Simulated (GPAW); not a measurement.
# Energy-loss spectra of BeS at finite momentum

What would EELS show for BeS at finite q? The cell comes from an older database entry, whose edges can differ from later determinations, mostly by under a per cent.

Calculated with GPAW 26.7.0; DFT, PBE, plane-wave PAW (GPAW data sets), scalar-relativistic, RPA, finite momentum transfer.

The database entry behind the starting cell differs from later determinations by our own check (0.1 to 0.3 % short, probably kX units), so it need not match the best structure at ambient conditions.

**1. The starting structure**

The structure is cubic, space group F-43m (No. 216). Conventional cell: a = 4.850 Å, b = 4.850 Å, c = 4.850 Å, α = 90.00°, β = 90.00°, γ = 90.00°. Nearest to S lie 4 Be at 2.10 Å. Nearest to Be lie 4 S at 2.10 Å. Farther neighbours and most contacts between anions are not listed.

As a file:

```cif
data_structure
_symmetry_space_group_name_H-M 'F-43m'
_symmetry_Int_Tables_number 216
_cell_length_a 4.8500
_cell_length_b 4.8500
_cell_length_c 4.8500
_cell_angle_alpha 90.000
_cell_angle_beta 90.000
_cell_angle_gamma 90.000
_cell_volume 114.08
loop_
_atom_site_label
_atom_site_type_symbol
_atom_site_symmetry_multiplicity
_atom_site_Wyckoff_symbol
_atom_site_fract_x
_atom_site_fract_y
_atom_site_fract_z
_atom_site_occupancy
S1 S 4 c 0.25000 0.25000 0.25000 1
Be1 Be 4 a 0.00000 0.00000 0.00000 1
```

**2. Ground state**

First the ground state: is it a metal or has it a gap?

This step: DFT, PBE, plane-wave PAW (GPAW data sets), scalar-relativistic, ground state (GPAW 26.7.0).

gs.py

```python
from ase import Atoms
from ase.dft.bandgap import bandgap
from gpaw import GPAW, PW, FermiDirac

atoms = Atoms(['S', 'Be'],
              cell=[[0.000000000000, 2.425000000000, 2.425000000000],
                    [2.425000000000, 0.000000000000, 2.425000000000],
                    [2.425000000000, 2.425000000000, 0.000000000000]],
              scaled_positions=[[0.750000000000, 0.750000000000, 0.750000000000],
                                [0.000000000000, 0.000000000000, 0.000000000000]],
              pbc=[True, True, True])
atoms.calc = GPAW(mode=PW(500), xc='PBE', kpts={'size': (8, 8, 8), 'gamma': True},
                  occupations=FermiDirac(0.05), maxiter=150, txt='gs.txt')
print('energy (eV)', atoms.get_potential_energy())
print('Fermi level (eV)', atoms.calc.get_fermi_level())
print('valence electrons', atoms.calc.get_number_of_electrons())
print('gap (eV)', bandgap(atoms.calc, output=None)[0])
print('direct gap (eV)', bandgap(atoms.calc, direct=True, output=None)[0])
atoms.calc.write('gs.gpw')
```

Launch:

```
> OMP_NUM_THREADS=1 python gs.py
```

Numbers of over 12 decimals in the logs are rounded to 6 here.

The program printed:

```text
__  _  _
 | _ |_)|_||  |
 |__||  | ||/\| - 26.7.0

Versions:
  Python: 3.12.14
  ASE:    3.29.0
  Numpy:  2.5.5
  Scipy:  1.18.1
  Libxc:  7.0.0

Input parameters:
  mode=PW(ecut=500.0),
  kpts=MonkhorstPack(size=(8, 8, 8), gamma=True),
  maxiter=150,
  occupations=Occupations(name='fermi-dirac', width=0.05, fixmagmom=False),
  xc=XC(name='PBE')

Diagonalizing LCAO Hamiltonian
Converting LCAO to pw mode

[...]
|          6 |        10.337 |     0.000 |
|          7 |        10.567 |     0.000 |

Gap: 3.103 eV
Transition (v -> c):
  (s=0, k=0, n=3, [0.00, 0.00, 0.00]) -> (s=0, k=24, n=4, [0.50, 0.50, 0.00])
Direct/indirect transitions are different
Direct gap: 5.644 eV
Transition at: (s=0, k=0, n=3, [0.00, 0.00, 0.00])

--- standard output ---
energy (eV) -9.917998
Fermi level (eV) 6.560038
valence electrons 8.0
gap (eV) 3.103316
direct gap (eV) 5.644377
[key lines of the parts left out:]
Converged in 8 steps
Free energy:      -9.917998
dipole moment: (-1.681659, -1.681659, -1.681659)  # |e|*Ang
```

Run time: 3.6 s. Hardware: 1 thread of Arm Neoverse V2, shared host; peak memory 0.12 GiB.

Numbers from this step:

```
energy                 : -9.918 eV
Fermi energy           : 6.560 eV
gap on the k-mesh      : 3.103 eV
direct gap on the mesh : 5.644 eV
electrons              : 8
```

There is a gap, 3.10 eV on this mesh (points off the mesh can give less).

**3. Bands for the response**

At the fixed density, many empty bands are solved on the mesh of the response, since the spectrum sums over them.

This step: DFT, PBE, plane-wave PAW (GPAW data sets), scalar-relativistic, bands at fixed density (GPAW 26.7.0).

nscf.py

```python
from ase.dft.bandgap import bandgap
from gpaw import GPAW, FermiDirac

calc = GPAW('gs.gpw').fixed_density(kpts={'size': (12, 12, 12), 'gamma': True}, nbands=27, convergence={'bands': 21},
                                    occupations=FermiDirac(0.001), txt='nscf.txt')
print('gap (eV)', bandgap(calc, output=None)[0])
print('direct gap (eV)', bandgap(calc, direct=True, output=None)[0])
print('top band over the Fermi level (eV)', min(calc.get_eigenvalues(kpt=k)[20] for k in range(len(calc.get_ibz_k_points()))) - calc.get_fermi_level())
calc.write('full.gpw', mode='all')
```

Launch:

```
> OMP_NUM_THREADS=1 python nscf.py
```

The program printed:

```text
Diagonalizing LCAO Hamiltonian
Converting LCAO to pw mode
convergence criteria:
- Maximum integral of absolute [eigenst]ate change: 4e-08 eV^2 / valence electron
maximum number of iterations: 150

SCF iterations
|iter     |      energy | eigst |  dens |
|iter:   1||             | +3.28 |       |
|iter:   2||             | +1.58 |       |
|iter:   3||             | -0.75 |       |
|iter:   4||             | -2.37 |       |
|iter:   5||             | -4.17 |       |
|iter:   6||             | -5.56 |       |
|iter:   7||             | -7.10 |       |
|iter:   8||             | -7.91c|       |
SCF steps: 8
  __  _  _
 | _ |_)|_||  |
 |__||  | ||/\| - 26.7.0

Versions:
  Python: 3.12.14
  ASE:    3.29.0
  Numpy:  2.5.5
  Scipy:  1.18.1
  Libxc:  7.0.0

Input parameters:
  mode=PW(ecut=500.0),
  convergence={'bands': 21},
  gpts=array([18, 18, 18]),
  kpts=MonkhorstPack(size=(12, 12, 12), gamma=True),
  maxiter=150,
  nbands=27,
  occupations=Occupations(name='fermi-dirac', width=0.001, fixmagmom=False),
  parallel={},
  xc=XC(name='PBE')

--- standard output ---
gap (eV) 3.103316
direct gap (eV) 5.644377
top band over the Fermi level (eV) 27.399291
```

Run time: 19 s. Hardware: 1 thread; peak memory 0.16 GiB.

**4. Loss at finite momentum**

The inverse dielectric function at finite momentum is what electrons and inelastic X-rays measure.

This step: DFT, PBE, plane-wave PAW (GPAW data sets), scalar-relativistic, RPA, finite momentum transfer (GPAW 26.7.0).

eels.py

```python
import numpy as np
from gpaw.response.df import DielectricFunction

df = DielectricFunction('full.gpw', frequencies={'type': 'nonlinear', 'domega0': 0.03, 'omega2': 8},
                        ecut=60,
                        eta=0.15,
                        nbands=21,
                        txt='df.txt')
for i, q_c in enumerate([[0.0833333333, 0.0000000000, 0.0000000000], [0.2500000000, 0.0000000000, 0.0000000000], [0.5000000000, 0.0000000000, 0.0000000000]]):
    df.get_eels_spectrum(xc='RPA', q_c=np.array(q_c), filename=f'eels_{i}.csv')
```

Launch:

```
> OMP_NUM_THREADS=1 python eels.py
```

The program printed:

```text
Using integrator: PointIntegrator
NonLinearFrequencyDescriptor(from 0.000 to 49.462 eV, 464 points)
Nonperiodic BCs:  [False False False]
Using integrator: PointIntegrator
NonLinearFrequencyDescriptor(from 0.000 to 49.462 eV, 464 points)
Nonperiodic BCs:  [False False False]

Calculating chi0 body with:
    Ground state adapter containing:
    Number of spins: 1
    Number of kpoints: 1728
    Number of irreducible kpoints: 72
    Number of completely occupied states: 4
    Number of partially occupied states: 4

    Linear response parametrization:
    q_c: [0.0833333333, 0.0, 0.0]
    Number of frequency points: 464
    Planewave cutoff: 60.0
    Number of bands: 21
    Number of planewaves: 27
    Broadening (eta): 0.15

Integrating chi0 body.

Symmetries of q_c:
    Direct symmetries (Uq -> q): 6
    Indirect symmetries (TUq -> q): 0
In total 6 allowed symmetries.

364 groups of equivalent kpoints. 78.935185% reduction.

Integral kind: spectral function
```

Elapsed: 11 s, on 1 thread; peak memory 0.19 GiB.

Numbers from this step:

```
centre of weight of the strongest loss peak in the window : 21.60 eV
```

The loss function −Im 1/ε(q,E) has structure finer than the step of the table below, so its rows give means over 1 eV, whole bins alone (the curve runs from 0 to 27.3 eV). Peaks (eV: height): q = 0.19 Å⁻¹ 22.2: 2.97; q = 0.56 Å⁻¹ 22.6: 2.97; q = 1.12 Å⁻¹ 23.3: 1.9.

The momentum lies along (-0.58, 0.58, 0.58); shown as far as the bands summed reach, 27 eV. The loss function −Im 1/ε(q,E) by energy loss; means over each step:

| energy loss (eV) | q = 0.19 Å⁻¹ | q = 0.56 Å⁻¹ | q = 1.12 Å⁻¹ |
| --- | --- | --- | --- |
| 1 | 8.0e-4 | 6.8e-4 | 4.6e-4 |
| 2 | 0.00167 | 0.00142 | 9.6e-4 |
| 3 | 0.00270 | 0.00229 | 0.00155 |
| 4 | 0.00410 | 0.00361 | 0.00263 |
| 5 | 0.00778 | 0.00969 | 0.00581 |
| 6 | 0.0288 | 0.0209 | 0.0109 |
| 7 | 0.0593 | 0.0395 | 0.0255 |
| 8 | 0.109 | 0.0623 | 0.0410 |
| 9 | 0.125 | 0.104 | 0.0642 |
| 10 | 0.209 | 0.145 | 0.115 |
| 11 | 0.266 | 0.225 | 0.155 |
| 12 | 0.343 | 0.313 | 0.186 |
| 13 | 0.448 | 0.346 | 0.260 |
| 14 | 0.504 | 0.487 | 0.335 |
| 15 | 0.691 | 0.624 | 0.392 |
| 16 | 0.896 | 0.788 | 0.430 |
| 17 | 1.18 | 0.939 | 0.426 |
| 18 | 1.56 | 1.06 | 0.451 |
| 19 | 1.94 | 1.32 | 0.617 |
| 20 | 1.91 | 1.54 | 0.873 |
| 21 | 2.26 | 2.08 | 1.21 |
| 22 | 2.82 | 2.56 | 1.54 |
| 23 | 2.54 | 2.56 | 1.75 |
| 24 | 1.75 | 1.89 | 1.58 |
| 25 | 1.17 | 1.50 | 1.41 |
| 26 | 0.841 | 1.10 | 1.28 |

**5. Outcome**

```
centre of weight of the strongest loss peak in the window (loss at finite momentum, q = 0.19 per Å) : 21.6 eV
```

**Reading.** At q = 0.19 Å⁻¹ the loss function has distinct maxima near 19.4 eV, 20.8 eV and 22.1 eV. Heights and fine structure depend on the k-mesh and the broadening typed. The window ends at 27 eV, and stronger loss can lie above it. Excitons are missing, and the PBE gap sets the onset of loss too low as a rule. Besides steps told in other documents, this task had 1 run with a known fault of program or setting; those not told in a step above aren't shown.

[Machine, clock and banner lines and Python warnings are left out of the logs.]

[Logs are printed without paths, hosts, clocks, repeated set-up lines and the standing remarks that a program may print on its own settings, such as how far it seeks lower states.]

[Hosts, paths, dates, database ids (printed as entryN), source tags and the programs' standing remarks are cut or masked in the printed files.]
